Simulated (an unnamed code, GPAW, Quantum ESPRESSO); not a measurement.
# Angle-resolved view of the (100) face of CsCl-type BaZn (slab Ba3Zn2), part 2 of 8

Aim: the bands that angle-resolved photoemission would see on the (100) face of CsCl-type BaZn (slab Ba3Zn2), and the vacuum level.

unnamed code, Quantum ESPRESSO 7.5 and GPAW 26.7.0; DFT, PBEsol, plane-wave PAW, default files, scalar-relativistic (the session's first sound run).

So far, work function, upper face (eV): step 2 (relaxing the atoms) 2.53.

## 3. Layer-resolved bands, DOS and potential (continued)

A(k,E), middle over k along the path and E. Zero: Fermi level.

Ten even steps from '_' (0.01 eV⁻¹) to '@' (2.03 eV⁻¹), each cell a mean:
```
--====--..::++**--::::::::::::::--==--::::::--==**==..::----
......::====::..--====--::::==**##%%%%++::::::::::==--::....
..__....____::==++++--==++++======--==%%@@######**==--::....
--==--....__..::====++##**##**++++++++++##@@@@--______::==--
..________::==++**************==::......--::--==..________..
........::++++==..__________......__..::______..++--::......
::::--++@@##==................__..--::________..--****--::::
@@@@@@++..____..::____________..------..________::--++%%@@@@
....____________..--..______..--..____::::::::::________....
____________________..--::--::______________________________
____________________________________________________________
____________________________________________________________
....::::::..____________________________::::::--====--::....
::::--::::----::....__________....::==++--::::::......::::::
____________..--::..............::::________________________
________________..--::::..::::--..__________________________
______________________..::..________________________________
____________________________________________________________
____________________________________________________________
............................................................
------------------------------------------------------------
____________________________________________________________
```
Columns: k along the path (Å⁻¹) from 0 to 2.63; rows upwards: E (eV) from -7.7 to 2.65.

Peaks of A(k,E) at the labelled points: for each region the eleven nearest the zero at most, each over 6 % of that point's highest, and the highest may be left out; weight and spread sum the levels within three half widths or 0.3 eV, so near peaks share levels. Peaks of the spectral function, the first 40 of 89 rows:

```tsv
point	weight on	E (eV)	A (1/eV)	weight near the peak	rms spread of levels (eV)
M	total	-6.84	49.84	10	0.035
M	total	-3.56	6.439	1	0
M	total	-2.96	6.442	1	0
M	total	-1.02	18.72	3	0.005
M	total	-0.2	12.66	2	0
M	total	0.82	6.526	1	0
M	total	1.26	6.451	1	0
M	total	2.28	13.16	3	0.125
M	total	2.56	8.33	5	0.181
M	total	2.68	13.88	4	0.146
M	top	-6.84	23.47	4.736	0.035
M	top	-3.56	1.985	0.307	0
M	top	-2.96	2.808	0.437	0
M	top	-1.02	5.93	0.948	0.004
M	top	-0.2	5.277	0.835	0
M	top	0.82	2.298	0.351	0
M	top	1.26	2.328	0.36	0
M	top	2.28	5.522	1.307	0.127
M	top	2.56	3.847	2.199	0.179
M	top	2.68	6.194	1.775	0.144
M	middle	-6.84	2.885	0.523	0.025
M	middle	-3.56	2.465	0.386	0
M	middle	-2.96	0.824	0.126	0
M	middle	-1.02	6.847	1.103	0.005
M	middle	-0.2	2.101	0.329	0
M	middle	0.82	1.923	0.296	0
M	middle	1.26	1.785	0.278	0
M	middle	2.28	2.074	0.374	0.093
M	middle	2.68	1.417	0.431	0.15
Γ	total	-1.8	6.411	1	0
Γ	total	-0.58	6.452	1	0
Γ	total	0.3	8.089	4	0.109
Γ	total	0.4	8.937	5	0.131
Γ	total	0.56	13.68	5	0.131
Γ	total	0.66	8.91	4	0.094
Γ	total	1.04	6.72	1	0
Γ	total	1.72	12.92	2	0
Γ	total	2.34	8.452	3	0.055
Γ	total	2.46	13.77	3	0.055
Γ	top	-6.84	25.54	4.744	0.025
```

The DOS has structure finer than the step of the table below, so its rows give means over 1 eV, whole bins alone (the curve runs from -30.0 to 2.42 eV). Peaks (eV: height): total -28.6: 13.0, -14.0: 22.1, -6.9: 67.5; Zn 3d -6.9: 67.3; Ba 5d* 0.7: 4.74, 2.2: 5.31; Ba 6s -4.0: 0.723, -0.6: 3.40, 1.2: 1.12; Zn 4s -3.6: 4.99.

* holds the states left over by the projection beside any projected weight of its own, shared among the starred shells. The DOS by E, zero at the Fermi level; means over each step; 7 of 9 lines; values in states/eV/cell:

```tsv
E (eV)	total	Zn 3d	Ba 5d*	Ba 6s	Zn 4s	Zn 4p*	Ba 5p
-29	3.33	6.1e-4	0	0.0484	0.0100	0	7.3e-4
-28	2.67	6.0e-4	0	0.0511	0.00735	0	6.2e-4
-27	0	0	0	0	0	0	0
-26	0	0	0	0	0	0	0
-25	0	0	0	0	0	0	0
-24	0	0	0	0	0	0	0
-23	0	0	0	0	0	0	0
-22	0	0	0	0	0	0	0
-21	0	0	0	0	0	0	0
-20	0	0	0	0	0	0	0
-19	0	0	0	0	0	0	0
-18	0	0	0	0	0	0	0
-17	0	0	0	0	0	0	0
-16	0	0	0	0	0	0	0
-15	0.00242	0	0	5.1e-6	5.5e-5	0	0.00236
-14	12.7	0.0142	0	0.0853	0.0841	0	12.5
-13	5.28	0.00690	0	0.0331	0.00830	0	5.22
-12	0	0	0	0	0	0	0
-11	0	0	0	0	0	0	0
-10	0	0	0	0	0	0	0
-9	0	0	0	0	0	0	0
-8	0	0	0	0	0	0	0
-7	19.9	19.9	0.0125	0.0131	0.00611	0.00834	0
-6	0.0819	0.0817	4.0e-5	3.1e-5	2.7e-5	2.6e-5	0
-5	0.254	9.1e-5	6.9e-4	0.134	0.111	4.6e-4	0
-4	2.41	0.00526	0.0503	0.510	1.72	0.0335	0
-3	1.33	0.00275	0.0582	0.0580	1.14	0.0388	0
-2	0.162	1.0e-4	0.0101	0.143	3.4e-4	0.00673	0
-1	3.27	0.00389	0.899	1.57	0.175	0.600	0
0	4.66	0.00562	1.96	1.14	0.220	1.31	0
1	7.01	0.00608	3.70	0.746	0.0719	2.47	0
```

Simulated valence spectra by photon energy, shown to 13 eV, since a deeper line would dwarf them at some energies; the 100 % can be that line's tail at the edge; this run's widths, added to any smearing of the DOS itself: Gaussian 0.3 eV, Lorentzian 0.2 eV plus 0.03 an eV of depth. Intensity against binding energy, zero at the Fermi level; values in % of the maximum within 13 eV:

```tsv
binding energy (eV)	21.2 eV	100 eV	1486.7 eV	5950 eV	9251.7 eV
-1	1.83	0.106	0.307	0.550	0.577
0	46.2	0.287	3.24	5.49	5.56
1	41.4	0.394	3.59	7.65	8.47
2	2.61	0.288	0.754	1.58	1.77
3	4.05	0.665	2.87	7.99	8.96
4	4.05	1.16	4.55	13.0	14.8
5	2.25	1.80	2.45	2.81	2.94
6	9.01	8.85	9.14	3.01	2.02
7	82.6	82.6	82.7	19.5	9.57
8	4.54	4.48	4.91	2.39	1.89
9	1.31	1.27	1.89	2.24	2.13
10	0.629	0.607	1.60	3.22	3.18
11	0.373	0.380	2.25	5.85	5.85
12	-	0.334	5.35	15.5	15.5
```

Maxima picked by a test of local sharpness, so broad peaks and shoulders can be missing; peaks within 0.45 eV of a curve's cut are left out. Valence peaks, by row:

```tsv
photon energy (eV)	binding energy (eV)	height (% of the maximum within 13 eV)	main shell	its share (%)
21.2	6.85	100	Zn 3d	99.06
21.2	3.5	8.51	Ba 5d*	66.75
21.2	0.45	88.99	Ba 5d*	93.44
100	6.85	100	Zn 3d	99.98
1487	28.5	25.43	Ba 5s	99.45
1487	13.8	81.55	Ba 5p	99.49
1487	6.85	100	Zn 3d	99.58
1487	3.55	7.897	Zn 4s	83.12
1487	0.5	7.096	Ba 5d*	52.39
5950	28.5	112.7	Ba 5s	99.61
5950	13.8	243.1	Ba 5p	99.61
5950	6.85	23.29	Zn 3d	94.66
5950	3.55	24.06	Zn 4s	90.63
5950	0.55	14.74	Ba 6s	53.44
9252	28.5	146.7	Ba 5s	99.66
9252	13.8	243	Ba 5p	99.53
9252	6.85	11.31	Zn 3d	88.48
9252	3.55	27.29	Zn 4s	90.82
9252	0.55	16.1	Ba 6s	63.62
```

The planar mean, electrostatic potential oscillates, so the rows of the table below give means over windows of 1.62 Å about each position, cut where the curve ends. Its maxima inside the range that stand out by 2 % of the span (Å: eV): 7.8: -2.89, 9.4: -0.794, 11.8: -0.794, 13.4: -2.89. Its minima: 6.8: -8.66, 8.5: -3.97, 10.6: -8.43, 12.6: -3.97, 14.4: -8.66.

From the Fermi level. The planar mean, electrostatic potential by z; means over each step:

z (Å), planar mean, electrostatic potential (eV) and a bar from the least value:
```
     0.81       2.50 ##############################
     2.43       2.48 ##############################
     4.05       2.16 #############################
     5.67      -2.16 ##############
     7.29      -5.87 ##
     8.91      -2.60 #############
    10.53      -6.48 
    12.15      -2.58 #############
    13.77      -5.58 ###
    15.39      -2.74 ############
    17.01       2.10 #############################
    18.63       2.47 ##############################
    20.25       2.50 ##############################
```

The intensity, Zn L-alpha has structure finer than the step of the table below, so its rows give means over 1 eV, whole bins alone (the curve runs from -30.0 to 1.43 eV). Peaks (eV: height): -6.9: 99.4.

Shapes are the site's partial DOS without matrix elements, which overweights lines from ligand s bands. Intensity, Zn L-alpha against emission energy less the core level's binding energy, zero at the Fermi level; means over each step:

```tsv
emission energy less the core level's binding energy (eV)	intensity, Zn L-alpha (% of the unpolarised maximum)
-29	0.0446
-28	0.0489
-27	0.0519
-26	0.0567
-25	0.0629
-24	0.0704
-23	0.0793
-22	0.0902
-21	0.103
-20	0.120
-19	0.140
-18	0.167
-17	0.202
-16	0.251
-15	0.327
-14	0.463
-13	0.590
-12	0.789
-11	1.21
-10	2.10
-9	4.57
-8	16.6
-7	76.8
-6	30.6
-5	6.37
-4	2.63
-3	1.43
-2	0.893
-1	0.630
0	0.462
```

Sums over each group's atoms; left-over states aren't shared out by site. Site centres, by row:

```tsv
group	element	shell	occupied states	centre of occupied part (eV)	centre up to the window's top (eV)
layer 1	Ba	5s	1.963	-28.62	-28.62
layer 1	Ba	6s	1.14	-2.448	-1.224
layer 1	Ba	5p	5.925	-13.86	-13.86
layer 1	Ba	6p	0.05948	-3.324	-2.704
layer 2	Zn	4s	1.696	-3.769	-3.483
layer 2	Zn	3d	9.988	-6.844	-6.84
layer 3	Ba	5s	1.954	-28.13	-28.13
layer 3	Ba	6s	1.219	-2.985	-2.298
layer 3	Ba	5p	5.901	-13.39	-13.39
layer 3	Ba	6p	0.08389	-3.472	-3.048
other layers	Zn	4s	1.696	-3.769	-3.483
other layers	Zn	3d	9.988	-6.844	-6.84
other layers	Ba	5s	1.963	-28.62	-28.62
other layers	Ba	6s	1.14	-2.448	-1.224
other layers	Ba	5p	5.925	-13.86	-13.86
other layers	Ba	6p	0.05948	-3.324	-2.704
```

Window up to 2.4 eV. Shell moments, by row:

```tsv
element	shell	occupied states an atom	centre of occupied part (eV)	rms width of occupied part (eV)	centre up to the window's top (eV)	rms width up to the window's top (eV)
Ba	5s	1.96	-28.46	0.2587	-28.46	0.2587
Ba	6s	1.166	-2.635	5.135	-1.548	4.667
Ba	5p	5.917	-13.71	0.3631	-13.71	0.3631
Ba	6p	0.06762	-3.385	1.787	-2.841	2.246
Zn	4s	1.696	-3.769	2.65	-3.483	2.806
Zn	3d	9.988	-6.844	0.3278	-6.84	0.3776
Ba	5d*	0.6576	-0.7129	0.8933	1.074	1.091
Zn	4p*	0.6576	-0.7129	0.8933	1.074	1.091
```

Table of broadened DOS, unweighted empty DOS by E, zero at the Fermi level; read off at these points:

```tsv
E (eV)	broadened DOS, unweighted empty DOS (states/eV/cell)
-0.93	3.4e-5
-0.82	2.6e-4
-0.62	0.00760
-0.53	0.0306
-0.42	0.101
-0.23	0.622
-0.12	1.18
-0.03	1.91
0.17	3.42
0.28	4.07
0.38	4.72
0.57	6.18
0.68	6.80
0.78	7.16
0.97	7.04
1.07	6.84
1.18	6.75
1.38	7.10
1.48	7.40
1.57	7.67
1.77	7.98
1.88	8.12
```

The spectra weight each projected shell by its atomic cross section (Dirac–Hartree–Slater) and angular factor, for linear light with the analyser at 0° from the polarisation. Broadening, on top of any smearing of the DOS itself: a Gaussian of 0.3 eV and a Lorentzian of 0.2 eV plus 0.03 times the binding energy (full widths), Fermi edge at 77 K. Each atom is damped by exp[−depth/(λ cos θ)], θ = 0° from the normal, λ from the universal curve. Curves are cut 10 eV under the photon energy, above any shell that the free atom's threshold puts out of reach, or at the lower edge of the window: 11.2 eV at 21.2 eV, 30 eV at 100 eV, 30 eV at 1486.7 eV, 30 eV at 5950 eV and 30 eV at 9251.7 eV. A star in tables and legends marks shells that hold the states left over by the projection (6.1 % of the filled ones), a stand-in for orbitals that the files don't project on. Dipole terms alone, which is rough above 3 keV; no background, satellites or final-state effects.

How the area divides among the shells (%):

```tsv
shell	21.2 eV	100 eV	1486.7 eV	5950 eV	9251.7 eV
Ba 5s	0.0	4.0	16.0	30.4	36.5
Ba 6s	0.9	0.3	1.0	1.8	2.2
Ba 5p	0.0	3.0	47.1	60.0	55.3
Zn 4s	1.0	1.0	2.9	4.1	4.3
Zn 3d	45.0	91.6	31.2	2.9	1.2
Ba 5d*	50.3	0.1	1.6	0.6	0.3
Zn 4p*	2.5	0.0	0.2	0.1	0.1
```

Cross sections used, in Mb an electron:

```tsv
shell	21.2 eV	100 eV	1486.7 eV	5950 eV	9251.7 eV
Ba 5s	-	0.064	0.0014	1.1e-4	4.4e-5
Ba 6s	0.019	0.0079	1.3e-4	9.7e-6	3.9e-6
Ba 5p	-	0.047	0.0014	7.3e-5	2.4e-5
Zn 4s	0.018	0.026	4.0e-4	2.2e-5	7.9e-6
Zn 3d	0.39	0.78	0.0011	5.4e-6	8.4e-7
Ba 5d*	2.4	0.0080	4.6e-4	8.2e-6	1.8e-6
Zn 4p*	0.12	0.0045	9.7e-5	2.2e-6	5.4e-7
```

Regions along c: top from 12.1 to 18.4 Å, middle from 9.0 to 12.1 Å.

States with weight above 0.08 nearest the zero at M of the zone, within the window kept, -6.9 to 2.7 eV (levels that the program groups as degenerate share a row):

```tsv
E (eV)	weight, total	weight, top	weight, middle
-3.56	1.00	0.31	0.39
-2.96	1.00	0.44	0.13
-1.02	2.00	0.66	0.69
-1.01	1.00	0.29	0.41
-0.19	2.00	0.83	0.33
0.82	1.00	0.35	0.30
1.25	1.00	0.36	0.28
2.28	2.00	0.84	0.32
2.55	1.00	0.47	0.05
2.68	2.00	0.89	0.21
```

States with weight above 0.08 nearest the zero at Γ of the zone, within the window kept, -6.9 to 2.7 eV (levels that the program groups as degenerate share a row):

```tsv
E (eV)	weight, total	weight, top	weight, middle
-1.80	1.00	0.32	0.36
-0.58	1.00	0.41	0.18
0.29	1.00	0.45	0.02
0.41	1.00	0.39	0.23
0.54	1.00	0.50	0.01
0.57	1.00	0.45	0.05
0.67	1.00	0.28	0.45
1.03	1.00	0.14	0.71
1.72	2.00	0.64	0.72
2.34	1.00	0.11	0.01
```

States with weight above 0.08 nearest the zero at X of the zone, within the window kept, -6.9 to 2.7 eV (levels that the program groups as degenerate share a row):

```tsv
E (eV)	weight, total	weight, top	weight, middle
-1.53	1.00	0.33	0.33
-0.69	1.00	0.45	0.10
0.69	1.00	0.49	0.01
0.69	1.00	0.49	0.00
0.74	1.00	0.36	0.27
1.10	1.00	0.24	0.53
1.16	1.00	0.26	0.48
1.53	1.00	0.29	0.42
1.66	1.00	0.45	0.09
1.67	1.00	0.31	0.38
```

The largest force component on a free atom is 0.011 eV/Å, so the atoms are at rest for these settings too. The work function differs by 0.03 eV from that of the relaxation's coarser mesh, a measure of the mesh error. At the Fermi level the DOS is 4.14 states/eV a cell.

## 4. With spin–orbit coupling

This step: DFT, PBEsol, plane-wave PAW, default files, with spin-orbit coupling (unnamed code).

Spin–orbit coupling splits and shifts levels of heavy atoms, so the bands are solved again with spinors.

input.yaml reads:

```yaml
crystal:
  lattice:
    - [4.07851334, 0.0, 0.0]
    - [0.0, 4.07851334, 0.0]
    - [0.0, 0.0, 21.15702668]
  atoms:
    - { symbol: Ba, position: [1.0, 1.0, 0.6809681201] }
    - { symbol: Zn, position: [0.5, 0.5, 0.5972938404] }
    - { symbol: Ba, position: [1.0, 1.0, 0.5] }
    - { symbol: Zn, position: [0.5, 0.5, 0.4027061596] }
    - { symbol: Ba, position: [1.0, 1.0, 0.3190318799] }
kpoints:
  mp_grid: { grid: [10, 10, 1] }
  band_path:
    path: [[0.5, 0.5, 0.0], [0.0, 0.0, 0.0], [0.5, 0.0, 0.0], [0.5, 0.5, 0.0]]
    npoints: 20
scf:
  occupations: { method: fermi_dirac, width: 0.05 }
  n_extra_bands: 22
hamiltonian:
  xc: pbesol
  pseudopotentials: { kind: paw_fr }
output:
  forces: true
  write_potential: true
  volumetric_format: []
  fatbands: true
magnetization:
  noncollinear: true
  spin_orbit: true
```

Run with:

```bash
$ dft run input.yaml --threads 4 --pin off --max-ram 12288MiB --backend cpu --events-out ev --progress --plain --runs-dir out
```

Numbers of over 12 decimals in the logs are rounded to 6 here.

What it wrote:

```text
[...]
non-collinear run that drives no moment, with spin-orbit: no starting moment large enough to seed its density (crystal.atoms[].spin), no starting occupations that ask for one, no magnetisation constraint and no magnetic field, so the semilocal B_xc is pinned to zero
Crystal: 5 atoms, lattice volume = 351.932 Å³
Basis set: ecut = 420 eV, 6919 PW (Γ), exchange–correlation on 60×60×288 points (8 copies of the dense FFT grid, shifted against one another)
Bands: 76, of which v1, the nominal top of the filled ones, is band 54 counted from 1 (53 counted from 0)
Symmetry: 16 space group operations + 16 with time reversal
[...]
k-points: 21 of 100
Projection manifold: j_resolved (fully-relativistic pseudo-atomic orbitals)
[...]
SCF iter   1: F=—  HF=-24165.422313 eV  |F-HF|=—  |Δ(HF+E_count)|=         —  Δρ=1.98e-2  dr2=9.43e0  dr2_m=0.00e0 (ungated)  ethr=3.10e-3  |M|=0.00e0 ∫|m|=0.00e0 μB  |m|>n=0.0e0 m-floor=0.0e0 τ_xc=0.0e0  β_m=1.00  ⟨swp⟩=12.0  Hψ=5362  notcnv=0  defer=64
[...]
spin=Noncollinear: LDOS preconditioning applied to the charge; magnetization (m_x, m_y, m_z) channels mix plain (no charge-response kernel on spin).
SCF iter   2: F=—  HF=-24165.116268 eV  |F-HF|=—  |Δ(HF+E_count)|=   3.06e-1  Δρ=3.29e-2  dr2=4.86e0  dr2_m=0.00e0 (ungated)  ethr=3.10e-3  |M|=0.00e0 ∫|m|=0.00e0 μB  |m|>n=0.0e0 m-floor=0.0e0 τ_xc=0.0e0  β_m=0.52  ⟨swp⟩=5.4  Hψ=1844  notcnv=0  defer=222
[...]
SCF iter  10: F=-24163.819416 eV  HF=-24163.819416 eV  |F-HF|=4.84e-8  |Δ(HF+E_count)|=   7.47e-9  Δρ=2.10e-6  dr2=5.63e-8  dr2_m=0.00e0 (ungated)  ethr=1.85e-10  |M|=0.00e0 ∫|m|=0.00e0 μB  |m|>n=0.0e0 m-floor=0.0e0 τ_xc=0.0e0  ⟨swp⟩=24.0  Hψ=7538  notcnv=0
SCF 1 converged in 10 iterations: F = -24163.819416 eV  dr2 = 5.63e-8
[...]
SCF converged after 10 iterations
Magnetization: |M| = 0.0000 μB,  M = (+0.0000, +0.0000, +0.0000) μB
Absolute magnetization: 0.0000 μB (∫|m|)
  site 0: m = (+0.0000, +0.0000, +0.0000) μB, |m| = 0.0000 μB  (R = 1.40 Å)
  site 1: m = (+0.0000, +0.0000, +0.0000) μB, |m| = 0.0000 μB  (R = 1.40 Å)
  site 2: m = (+0.0000, +0.0000, +0.0000) μB, |m| = 0.0000 μB  (R = 1.46 Å)
  site 3: m = (+0.0000, +0.0000, +0.0000) μB, |m| = 0.0000 μB  (R = 1.40 Å)
  site 4: m = (+0.0000, +0.0000, +0.0000) μB, |m| = 0.0000 μB  (R = 1.40 Å)
Free energy (F): -24163.819416 eV
[...]
Internal energy: -24163.785253 eV  (E = F + TS)
E sigma→0 (E₀):  -24163.802334 eV
Entropy (-TS):   -0.034163 eV (-6.833 meV/atom)
Fermi energy:    2.980106 eV
[...]
--- Forces (eV/Å), atoms counted from 1 ---
  atom   1  Ba    -0.00000000     0.00000000     0.00948928
  atom   2  Zn    -0.00000000     0.00000000    -0.00692482
  atom   3  Ba    -0.00000000    -0.00000000     0.00000000
  atom   4  Zn    -0.00000000     0.00000000     0.00692482
  atom   5  Ba    -0.00000000     0.00000000    -0.00948928
  max |Σ_I F_I| component: 9.92e-26 eV/Å
--- Band table (eV; the first three rows and the last of 21) ---
  k-point 0: bands = [... 50 lower, 2.3972, 2.3972, 3.2742, 3.2742, 3.3901, 3.3901, 3.5201, 3.5201, ... 18 higher]
  k-point 1: bands = [... 50 lower, 2.3842, 2.3842, 3.2568, 3.2568, 3.4380, 3.4380, 3.5669, 3.5669, ... 18 higher]
  k-point 2: bands = [... 50 lower, 2.3180, 2.3180, 2.9805, 2.9805, 3.5775, 3.5775, 3.6805, 3.6805, ... 18 higher]
  k-point 20: bands = [... 50 lower, 1.9681, 1.9681, 1.9795, 1.9795, 2.7397, 2.7397, 2.8289, 2.8289, ... 18 higher]
```

Wall time 2.9 min (4 threads of Arm Neoverse V2, shared host); peak memory 2.5 GiB.

Numbers from this step:

- free energy: -24163.8194 eV
- energy at zero smearing: -24163.8023 eV
- smearing term TS: 0.03416 eV
- Fermi energy: 2.980 eV
- work function, upper face: 2.500 eV
- work function, lower face: 2.500 eV

The electronic bands at the labelled points (eV, zero at the Fermi level; # counts the bands kept):

```tsv
point	#7	#8	#9	#10	#11	#12	#13	#14
M	-1.01	-1.01	-1.00	-1.00	-0.24	-0.24	-0.15	-0.15
halfway	-0.11	-0.11	0.00	0.00	0.08	0.08	0.39	0.39
Γ	-0.58	-0.58	0.29	0.29	0.41	0.41	0.54	0.54
halfway	-0.70	-0.70	-0.26	-0.26	0.69	0.69	0.77	0.77
X	-0.69	-0.69	0.68	0.68	0.69	0.69	0.74	0.74
halfway	-0.56	-0.56	-0.42	-0.42	-0.26	-0.26	0.08	0.08
M	-1.01	-1.01	-1.00	-1.00	-0.24	-0.24	-0.15	-0.15
```

The two runs compared:

```tsv
quantity	this run	base run	difference
work function, upper face (eV)	2.4998	2.498	0.00180
work function, lower face (eV)	2.4998	2.498	0.00180
```

Of the bands kept, 6 cross the Fermi level on this path (spinor bands, one electron each).

(Part 2 of 8 ends here.)

[Logs are printed without paths, hosts, clocks, repeated set-up lines and the standing remarks that a program may print on its own settings, such as how far it seeks lower states.]

[Hosts, paths, dates, database ids (printed as entryN), source tags and the programs' standing remarks are cut or masked in the printed files.]

[Maps of the electrostatic potential energy from the unnamed code leave out the sawtooth potential of an applied field or a dipole correction, so their vacuum need not be flat; work functions include it.]
